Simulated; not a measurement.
# SrLiH3 (Pm-3m): a soft mode frozen in, part 2 of 3

Wanted: the energy along a soft mode of SrLiH3 (Pm-3m) and the structure at the end.

DFT PBEsol, scalar-relativistic, plane waves, PAW.

So far, highest frequency on the path or at a solved wavevector (cm⁻¹): step 2 (phonons on a q mesh) 1388. Also lowest frequency on the path (cm⁻¹): step 2 -560.

### 6. Relaxing from the distorted cell

Starting from the lowest point found, all atoms and the cell are let go, so that strain and other modes of the same symmetry can join in.

Input file input.yaml:

```yaml
crystal:
  lattice:
    - [4.592489, 4.592489, 0.0]
    - [4.592489, 0.0, 4.592489]
    - [4.592489, 0.0, -4.592489]
  atoms:
    - { symbol: Li, position: [0.0, 0.0, 0.0] }
    - { symbol: Li, position: [0.0, 0.5, 0.5] }
    - { symbol: Sr, position: [0.5, 0.25, 0.75] }
    - { symbol: Sr, position: [0.5, 0.75, 0.25] }
    - { symbol: H, position: [0.5923821633, -0.0923821633, 0.5] }
    - { symbol: H, position: [0.4076178367, 0.5923821633, 1.0] }
    - { symbol: H, position: [0.0, 0.4076178367, 0.0] }
    - { symbol: H, position: [0.0, 0.0923821633, 0.5] }
    - { symbol: H, position: [0.5923821633, 0.0, 0.0] }
    - { symbol: H, position: [0.4076178367, 0.5, 0.5] }
kpoints:
  mp_grid: { grid: [6, 6, 6] }
hamiltonian:
  xc: pbesol
scf:
  occupations: { method: fixed }
output:
  forces: true
  stress: true
  eigenvalues: true
  write_density: true
  write_potential: true
  elf: true
  volumetric_format: npy
relax:
  adjacent_minimum: "off"
  f_tol: 0.002
  max_steps: 120
  cell: { stress_tol: 0.03 }
```

Run with:

```console
dft run input.yaml --threads 4 --pin off --max-ram 7168MiB --backend cpu --events-out ev --progress --plain --runs-dir out
```

Numbers of over 12 decimals in the logs are rounded to 6 here.

The log of the run:

```text
[...]
Crystal: 10 atoms, lattice volume = 193.720 Å³
Basis set: ecut = 420 eV, 3767 PW (Γ), exchange–correlation on 90×90×90 points (8 copies of the dense FFT grid, shifted against one another)
Bands: 26, of which v1, the nominal top of the filled ones, is band 16 counted from 1 (15 counted from 0)
Symmetry: 12 space group operations
[...]
k-points: 32 of 216
[...]
SCF iter   1: F=—  HF=-7485.673048 eV  |F-HF|=—  |Δ(HF+E_count)|=         —  Δρ=5.46e-3  dr2=5.34e-2  ethr=1.77e-3  ⟨swp⟩=5.4  Hψ=3786  notcnv=0  defer=178
[...]
SCF iter   6: F=-7485.657165 eV  HF=-7485.657165 eV  |F-HF|=9.43e-9  |Δ(HF+E_count)|=   3.28e-7  Δρ=2.39e-6  dr2=9.67e-9  ethr=3.13e-10  ⟨swp⟩=22.6  Hψ=8693  notcnv=0
SCF 1 converged in 6 iterations: F = -7485.657165 eV  dr2 = 9.67e-9
[...]
relax step   1: F+E_penalty+E_count = -7485.65716501 eV  Δ(F+E_penalty+E_count) = +0.000e0 eV  max|allowed force component| = 3.238e-1 eV/Å  Δτ_max = 0.0000 Å  P = -1.846 GPa  Ω = 193.720 Å³  (6 SCF iters, dr2 threshold 1.00e-7 eV, accepted)
Crystal: 10 atoms, lattice volume = 182.883 Å³
Basis set: ecut = 420 eV, 3569 PW (Γ), exchange–correlation on 90×90×90 points (8 copies of the dense FFT grid, shifted against one another)
[...]
iter 1 solved again at ethr=1.09e-3 eV; its pass at ethr=3.10e-3 eV (dr2=3.48e-1 eV) is discarded
[...]
SCF iter   5: F=-7486.400835 eV  HF=-7486.400835 eV  |F-HF|=4.88e-7  |Δ(HF+E_count)|=   1.80e-5  Δρ=2.02e-5  dr2=6.89e-7  ethr=3.12e-9  ⟨swp⟩=19.8  Hψ=9501  notcnv=0
SCF 2 converged in 5 iterations: F = -7486.400835 eV  dr2 = 6.89e-7
relax step   2: F+E_penalty+E_count = -7486.40083543 eV  Δ(F+E_penalty+E_count) = -7.437e-1 eV  max|allowed force component| = 3.658e-1 eV/Å  Δτ_max = 0.1964 Å  P = -1.826 GPa  Ω = 182.883 Å³  energy of the carried Pulay correction = +3.564e-3 eV  (5 SCF iters, dr2 threshold 1.00e-6 eV, accepted)
Crystal: 10 atoms, lattice volume = 170.638 Å³
Basis set: ecut = 420 eV, 3335 PW (Γ), exchange–correlation on 90×90×90 points (8 copies of the dense FFT grid, shifted against one another)
[...]
SCF iter   5: F=-7487.169870 eV  HF=-7487.169869 eV  |F-HF|=4.30e-7  |Δ(HF+E_count)|=   3.50e-5  Δρ=1.99e-5  dr2=5.60e-7  ethr=3.12e-9  ⟨swp⟩=19.1  Hψ=9324  notcnv=0
SCF 3 converged in 5 iterations: F = -7487.169870 eV  dr2 = 5.60e-7
relax step   3: F+E_penalty+E_count = -7487.16986971 eV  Δ(F+E_penalty+E_count) = -7.690e-1 eV  max|allowed force component| = 3.292e-1 eV/Å  Δτ_max = 0.1918 Å  P = -1.376 GPa  Ω = 170.638 Å³  energy of the carried Pulay correction = +7.847e-3 eV  (5 SCF iters, dr2 threshold 1.00e-6 eV, accepted)
[... from here on, the SCF cycles and remarks between the steps are left out ...]
relax step   4: F+E_penalty+E_count = -7487.68687888 eV  Δ(F+E_penalty+E_count) = -5.170e-1 eV  max|allowed force component| = 1.011e-1 eV/Å  Δτ_max = 0.1943 Å  P = -0.530 GPa  Ω = 160.449 Å³  energy of the carried Pulay correction = +1.164e-2 eV  (5 SCF iters, dr2 threshold 1.00e-6 eV, accepted)
relax step   5: F+E_penalty+E_count = -7487.71502808 eV  Δ(F+E_penalty+E_count) = -2.815e-2 eV  max|allowed force component| = 9.376e-2 eV/Å  Δτ_max = 0.0719 Å  P = +1.329 GPa  Ω = 152.057 Å³  energy of the carried Pulay correction = +1.493e-2 eV  (5 SCF iters, dr2 threshold 1.00e-6 eV, accepted)
relax step   6: F+E_penalty+E_count = -7487.74464507 eV  Δ(F+E_penalty+E_count) = -2.962e-2 eV  max|allowed force component| = 2.680e-2 eV/Å  Δτ_max = 0.0351 Å  P = +0.729 GPa  Ω = 155.871 Å³  energy of the carried Pulay correction = +1.341e-2 eV  (5 SCF iters, dr2 threshold 1.00e-6 eV, accepted)
relax step   7: F+E_penalty+E_count = -7487.74131582 eV  Δ(F+E_penalty+E_count) = +3.329e-3 eV  max|allowed force component| = 6.547e-2 eV/Å  Δτ_max = 0.0173 Å  P = -0.561 GPa  Ω = 162.724 Å³  energy of the carried Pulay correction = +1.077e-2 eV  (5 SCF iters, dr2 threshold 1.00e-6 eV, rejected (line search))
relax step   8: F+E_penalty+E_count = -7487.75429258 eV  Δ(F+E_penalty+E_count) = -9.648e-3 eV  max|allowed force component| = 3.105e-3 eV/Å  Δτ_max = 0.0085 Å  P = +0.142 GPa  Ω = 158.869 Å³  energy of the carried Pulay correction = +1.225e-2 eV  (8 SCF iters, accepted)
relax step   9: F+E_penalty+E_count = -7487.75462287 eV  Δ(F+E_penalty+E_count) = -3.303e-4 eV  max|allowed force component| = 2.512e-5 eV/Å  Δτ_max = 0.0001 Å  P = +0.004 GPa  Ω = 159.514 Å³  energy of the carried Pulay correction = +1.200e-2 eV  (4 SCF iters, dr2 threshold 9.10e-8 eV, accepted)
relax step  10: F+E_penalty+E_count = -7487.75046407 eV  Δ(F+E_penalty+E_count) = +4.159e-3 eV  max|allowed force component| = 8.002e-5 eV/Å  Δτ_max = 0.0000 Å  P = -0.022 GPa  Ω = 159.514 Å³  stress off target by 3.72e-2 GPa  SCF on the basis re-selected at this cell (its energy is not comparable with the rows above)  (6 SCF iters)
relax step  11: F+E_penalty+E_count = -7487.75052784 eV  Δ(F+E_penalty+E_count) = -6.377e-5 eV  max|allowed force component| = 6.401e-5 eV/Å  Δτ_max = 0.0006 Å  P = +0.001 GPa  Ω = 159.446 Å³  energy of the carried Pulay correction = +2.522e-5 eV  (4 SCF iters, dr2 threshold 3.46e-9 eV, accepted)
[...]
SCF iter   1: F=—  HF=-7487.750429 eV  |F-HF|=—  |Δ(HF+E_count)|=         —  Δρ=1.42e-5  dr2=1.10e-8  ethr=2.37e-7  ⟨swp⟩=4.2  Hψ=6228  notcnv=0  defer=248
eigensolver tolerance schedule: the retry pair's looser diagonalisation over-reported the residual by 6882.32 of it (diagonalisation noise at 1.11 of the residual, at the tolerance the schedule requests for it); recorded, not acted on — ethr = c·dr2/N_el stays at c = 1.0e-1
[...]
SCF iter   2: F=—  HF=-7487.750491 eV  |F-HF|=—  |Δ(HF+E_count)|=   6.25e-5  Δρ=7.15e-6  dr2=3.17e-9  ethr=3.45e-11  ⟨swp⟩=3.4  Hψ=1632  notcnv=0  defer=246
[...]
SCF iter   5: F=-7487.750492 eV  HF=-7487.750492 eV  |F-HF|=3.64e-12  |Δ(HF+E_count)|=  2.89e-10  Δρ=5.26e-8  dr2=2.23e-12  ethr=1.00e-12  ⟨swp⟩=6.1  Hψ=3138  notcnv=0
SCF 12 converged in 5 iterations: F = -7487.750492 eV  dr2 = 2.23e-12
relax step  12: F+E_penalty+E_count = -7487.75049244 eV  Δ(F+E_penalty+E_count) = +3.540e-5 eV  max|allowed force component| = 6.658e-5 eV/Å  Δτ_max = 0.0000 Å  P = +0.001 GPa  Ω = 159.446 Å³  stress off target by 2.21e-3 GPa  SCF on the basis re-selected at this cell (its energy is not comparable with the rows above)  (5 SCF iters)
[...]
SCF converged after 5 iterations
Free energy (F): -7487.750492 eV
[...]
Internal energy: -7487.750492 eV  (E = F + TS)
E sigma→0 (E₀):  -7487.750492 eV
Fermi energy:    1.528523 eV
[...]
--- Forces (eV/Å), atoms counted from 1 ---
  atom   1  Li     0.00000000     0.00000000    -0.00000000
  atom   2  Li    -0.00000000    -0.00000000     0.00000000
  atom   3  Sr    -0.00000000     0.00000000    -0.00000000
  atom   4  Sr     0.00000000     0.00000000     0.00000000
  atom   5  H     -0.00000000     0.00006658    -0.00006658
  atom   6  H      0.00000000    -0.00006658     0.00006658
  atom   7  H     -0.00006658     0.00000000    -0.00006658
  atom   8  H      0.00006658    -0.00000000     0.00006658
  atom   9  H      0.00006658     0.00006658    -0.00000000
  atom  10  H     -0.00006658    -0.00006658     0.00000000
  max |Σ_I F_I| component: 3.54e-18 eV/Å
--- Stress (GPa, compression-positive) ---
        0.000881      -0.000662      -0.000662
       -0.000662       0.000881       0.000662
       -0.000662       0.000662       0.000881
  P = ⅓ Tr σ = 0.0009 GPa (0.009 kbar)
--- Band table (eV; the first three rows and the last of 32) ---
  k-point 0: bands = [... 12 lower, 0.0461, 0.8900, 1.5285, 1.5285, 3.5120, 4.6832, 4.6832, 7.5273, ... 6 higher]
  k-point 1: bands = [... 12 lower, 0.1257, 0.5143, 1.3968, 1.3968, 3.9620, 4.8240, 4.8240, 7.0507, ... 6 higher]
  k-point 2: bands = [... 12 lower, 0.3530, 0.3530, 1.0738, 1.0738, 4.9073, 5.1996, 5.1996, 6.3801, ... 6 higher]
  k-point 31: bands = [... 12 lower, 0.0406, 0.0406, 0.7496, 0.7496, 5.2189, 5.2189, 5.7151, 5.7151, ... 6 higher]
--- Relaxed structure (10 steps of the walk, 9 accepted, 2 SCFs on fresh bases) ---
  F+E_penalty+E_count = -7487.75049244 eV   max|allowed force component| = 6.658e-5 eV/Å   (the final SCF, on the basis selected at the relaxed cell)
  cell:  # Å, volume = 159.4456 Å³
    - [4.034161, 4.034161, 1.1102230246251565e-16]
    - [4.034161, 1.1102230246251565e-16, 4.034161]
    - [4.610486, -0.576325, -4.610486]
  atoms:
    - { symbol: Li, position: [2.7007735572658264e-18, -7.247705262942383e-19, -1.3326806582837057e-18] }
    - { symbol: Li, position: [-6.071532165918825e-18, 0.500000, 0.500000] }
    - { symbol: Sr, position: [0.5, 0.250000, 0.750000] }
    - { symbol: Sr, position: [0.5, 0.75, 0.250000] }
    - { symbol: H, position: [0.686319, -0.186319, 0.500000] }
    - { symbol: H, position: [0.313681, 0.686319, 1.0] }
    - { symbol: H, position: [0.0, 0.313681, 0.0] }
    - { symbol: H, position: [-1.3877787807814457e-17, 0.186319, 0.500000] }
    - { symbol: H, position: [0.686319, 3.685907843480004e-18, -2.8667995469739196e-18] }
    - { symbol: H, position: [0.313681, 0.500000, 0.5] }
```

It took 30 s on 4 threads of AMD EPYC 9R45, shared host; peak memory 0.64 GiB.

The steps of the relaxation:

```tsv
step	energy less that of the first step (eV)	largest force component (eV/Å)	pressure (GPa)	volume (Å³)
1	0.0000	0.3238	-1.85	193.72
2	-0.7437	0.3658	-1.83	182.88
3	-1.5127	0.3292	-1.38	170.64
4	-2.0297	0.1011	-0.53	160.45
5	-2.0579	0.0938	1.33	152.06
6	-2.0875	0.0268	0.73	155.87
7	-2.0842	0.0655	-0.56	162.72
8	-2.0971	0.0031	0.14	158.87
9	-2.0975	0.0000	0.00	159.51
10*	-2.0933	0.0001	-0.02	159.51
11	-2.0934	0.0001	0.00	159.45
12*	-2.0933	0.0001	0.00	159.45
```

Relaxation steps marked * repeat the geometry before them on a plane-wave basis chosen anew for their cell, so energy and pressure can jump there. Relaxation step 7 was tried and not accepted.

The run keeps the 12 symmetry operations that it works with, so distortions that break them were not tested.

```tsv
cell as run	before	after	change
a (Å)	6.495	5.705	-12.2 %
b (Å)	6.495	5.705	-12.2 %
c (Å)	6.495	6.546	+0.8 %
β (°)	60.00	64.16	+6.9 %
volume (Å³/atom)	19.37	15.94	-17.7 %
```

The atoms that moved most (Å, as changes of fractional coordinates times the final cell):

```tsv
atom	dx	dy	dz	length
H5	0.000	0.379	-0.379	0.536
H6	0.000	-0.379	0.379	0.536
H7	-0.379	0.000	-0.379	0.536
H8	0.379	0.000	0.379	0.536
H10	-0.379	-0.379	0.000	0.536
H9	0.379	0.379	0.000	0.536
```

This step gave:

```
pressure          : 8.81e-4 GPa
gap on the k-mesh : 1.984 eV
volume per atom   : 15.94 Å³
```

ELF in the ac plane of the conventional cell at fractional y = 0.000, with atoms of Li and Sr and H within 0.2 Å of it. It is the smooth field of the valence electrons, not physical close to the nuclei.

Ten even steps from '0' (0.01) to '9' (1.00), each cell a mean:
```
5772000147752476
4310001599997323
0000000379999610
0000000012454200
0026775200000000
8339999840000017
6239999730000004
0014553100000000
0000000024676300
0000001489999610
6520001599996235
4773000125531585
6762367630001586
4325999983000023
0049999851000000
0013453200000000
0000000013677400
8300000279999616
6200000159999614
0000000002455300
0025675310000000
0038999972000000
6424899972000145
4773145410001685
```
Columns run along a (5.7 Å), rows up along c (17.0 Å), edges of the conventional cell, whose origin can differ from the input's. Atoms in or near the plane, at fractional coordinates: Li at (0.00, 0.75), Li at (0.00, 0.25), Sr at (0.00, 0.50), Sr at (0.00, 0.00), H at (0.67, 0.58), H at (0.33, 0.42), H at (0.31, 0.75), H at (0.69, 0.25), H at (0.35, 0.08), H at (0.65, 0.92).

Valence density in the ac plane of the conventional cell at fractional y = 0.000, with atoms of Li and Sr and H within 0.2 Å of it. It is the smooth field of the valence electrons, not physical close to the nuclei.

Ten steps, logarithmic in the rise over the least value, from '0' (0.0 e/Å³) to '9' (4.5 e/Å³), each cell a mean:
```
8863100012223578
4421000135654334
0000000134553210
0000000111211000
0011222110000000
9634665310001149
8523554210000137
0001121110000000
0000000112221000
0000000135654210
6531000124553346
8863100011122588
8863222110002578
4433565421000134
0012455321000000
0001122110000000
0000000012222100
9611000124665349
8511000123554337
0000000011121100
0001222210000000
0113565421000000
6533455321001246
8864221100002588
```
Columns run along a (5.7 Å), rows up along c (17.0 Å), edges of the conventional cell, whose origin can differ from the input's. Atoms in or near the plane, at fractional coordinates: Li at (0.00, 0.75), Li at (0.00, 0.25), Sr at (0.00, 0.50), Sr at (0.00, 0.00), H at (0.67, 0.58), H at (0.33, 0.42), H at (0.31, 0.75), H at (0.69, 0.25), H at (0.35, 0.08), H at (0.65, 0.92).

Electrostatic potential energy in the ac plane of the conventional cell at fractional y = 0.000, with atoms of Li and Sr and H within 0.2 Å of it. With pseudopotentials it is smooth inside the atoms' cores, unlike the true potential.

Values in eV, 24 rows by 16 columns, each cell a mean:
```
-48 -41 -18  -2   3   5   6   7   7   6   6   4   1  -7 -32 -46
 -7  -3   0   3   5   5   6   6   6   0 -19 -10   3   2  -1  -6
  4   5   5   6   6   5   5   5   5   2  -9  -3   5   6   5   4
  5   6   6   6   6   5   4   4   4   4   5   6   6   6   6   5
  0   2   4   6   6   5   5   4   4   4   5   5   6   5   3   1
-27 -14   0   3 -12 -22  -1   5   5   5   5   6   5   3  -6 -22
-19  -9   1   4  -4 -10   2   5   5   5   5   6   5   3  -4 -16
  3   4   5   6   6   6   5   4   4   4   5   6   6   5   4   3
  5   6   6   6   6   5   5   4   4   5   5   6   6   6   6   6
  3   4   5   5   6   6   5   5   5  -1 -20 -10   4   5   4   3
-17 -10  -2   2   4   5   6   6   6   3  -9  -4   3   1  -5 -15
-49 -47 -23  -3   2   5   6   7   7   7   6   4   1 -10 -39 -49
-48 -41 -17  -2   3   5   6   7   7   6   6   4   1  -8 -32 -46
 -7  -3   1   3  -1 -20  -9   5   6   6   6   5   4   2  -2  -6
  4   5   6   6   2  -9  -3   4   5   5   5   6   6   6   5   4
  5   6   6   6   6   6   5   4   4   4   5   6   6   6   6   5
  0   2   4   5   6   5   5   4   4   5   5   6   6   5   3   1
-27 -14   0   4   6   6   5   5   5   4 -12 -21  -1   3  -6 -22
-20 -10   1   4   5   5   5   5   5   4  -4  -9   2   3  -3 -16
  3   4   5   6   6   5   4   4   4   5   5   6   6   6   4   3
  5   6   6   6   6   5   5   4   4   4   5   6   6   6   6   6
  3   4   5   5  -1 -20 -10   4   5   5   5   6   6   5   4   3
-17 -10  -2   3   1  -9  -3   6   6   6   6   5   3   0  -6 -15
-49 -46 -23  -3   3   5   6   7   7   6   6   4   0 -10 -39 -49
```
Columns run along a (5.7 Å; values clipped at the 3rd and 97th percentile), rows up along c (17.0 Å), edges of the conventional cell, whose origin can differ from the input's. Atoms in or near the plane, at fractional coordinates: Li at (0.00, 0.75), Li at (0.00, 0.25), Sr at (0.00, 0.50), Sr at (0.00, 0.00), H at (0.67, 0.58), H at (0.33, 0.42), H at (0.31, 0.75), H at (0.69, 0.25), H at (0.35, 0.08), H at (0.65, 0.92).

The distorted start has space group R-3c; the relaxation ends in R-3c.

### 7. The new phase in its own primitive cell

The relaxed structure is symmetrised, reduced to its primitive cell and relaxed tightly, as its phonons need.

Input file input.yaml:

```yaml
crystal:
  lattice:
    - [2.8525825712, 1.6469393154, 5.6564714745]
    - [-2.8525825712, 1.6469393154, 5.6564714745]
    - [0.0, -3.2938786307, 5.6564714745]
  atoms:
    - { symbol: Li, position: [0.75, 0.75, 0.75] }
    - { symbol: Li, position: [0.25, 0.25, 0.25] }
    - { symbol: Sr, position: [0.5, 0.5, 0.5] }
    - { symbol: Sr, position: [0.0, 0.0, 0.0] }
    - { symbol: H, position: [0.25, 0.9363188023, 0.5636811977] }
    - { symbol: H, position: [0.75, 0.0636811977, 0.4363188023] }
    - { symbol: H, position: [0.0636811977, 0.4363188023, 0.75] }
    - { symbol: H, position: [0.9363188023, 0.5636811977, 0.25] }
    - { symbol: H, position: [0.4363188023, 0.75, 0.0636811977] }
    - { symbol: H, position: [0.5636811977, 0.25, 0.9363188023] }
kpoints:
  mp_grid: { grid: [6, 6, 6] }
hamiltonian:
  xc: pbesol
scf:
  occupations: { method: fixed }
output:
  forces: true
  stress: true
  eigenvalues: true
relax:
  adjacent_minimum: "off"
  f_tol: 0.001
  max_steps: 60
  cell: { stress_tol: 0.01 }
```

The log of the run:

```text
[...]
Crystal: 10 atoms, lattice volume = 159.446 Å³
Basis set: ecut = 420 eV, 3121 PW (Γ), exchange–correlation on 90×90×90 points (8 copies of the dense FFT grid, shifted against one another)
Bands: 26, of which v1, the nominal top of the filled ones, is band 16 counted from 1 (15 counted from 0)
Symmetry: 12 space group operations
[...]
k-points: 32 of 216
[...]
- { symbol: Sr, position: [0.500000, 0.500000, 0.500000] }
    - { symbol: Sr, position: [0.0, 0.0, 0.0] }
    - { symbol: H, position: [0.250000, 0.936319, 0.563681] }
    - { symbol: H, position: [0.750000, 0.063681, 0.436319] }
    - { symbol: H, position: [0.063681, 0.436319, 0.750000] }
    - { symbol: H, position: [0.936319, 0.563681, 0.250000] }
    - { symbol: H, position: [0.436319, 0.750000, 0.063681] }
    - { symbol: H, position: [0.563681, 0.250000, 0.936319] }
[key lines of the parts left out:]
SCF converged after 6 iterations
Free energy (F): -7487.750492 eV
Fermi energy:    1.528523 eV
P = ⅓ Tr σ = 0.0009 GPa (0.009 kbar)
```

The job ended after 5.7 s (4 threads; peak memory 0.56 GiB).

Little changed from the start: no atom moved by 0.005 Å and no cell edge by 0.1 %.

This step gave:

- pressure: 8.84e-4 GPa
- direct gap on mesh: 1.984 eV

The largest force component left is 0.094 meV/Å and the pressure is 0.001 GPa, within the tolerances set. The cell now holds 15.94 Å³/atom.

(Continued in part 3 of 3.)

[Logs are printed without paths, hosts, clocks, repeated set-up lines and the standing remarks that a program may print on its own settings, such as how far it seeks lower states.]

[Hosts, paths, dates, database ids (printed as entryN), source tags and the programs' standing remarks are cut or masked in the printed files.]
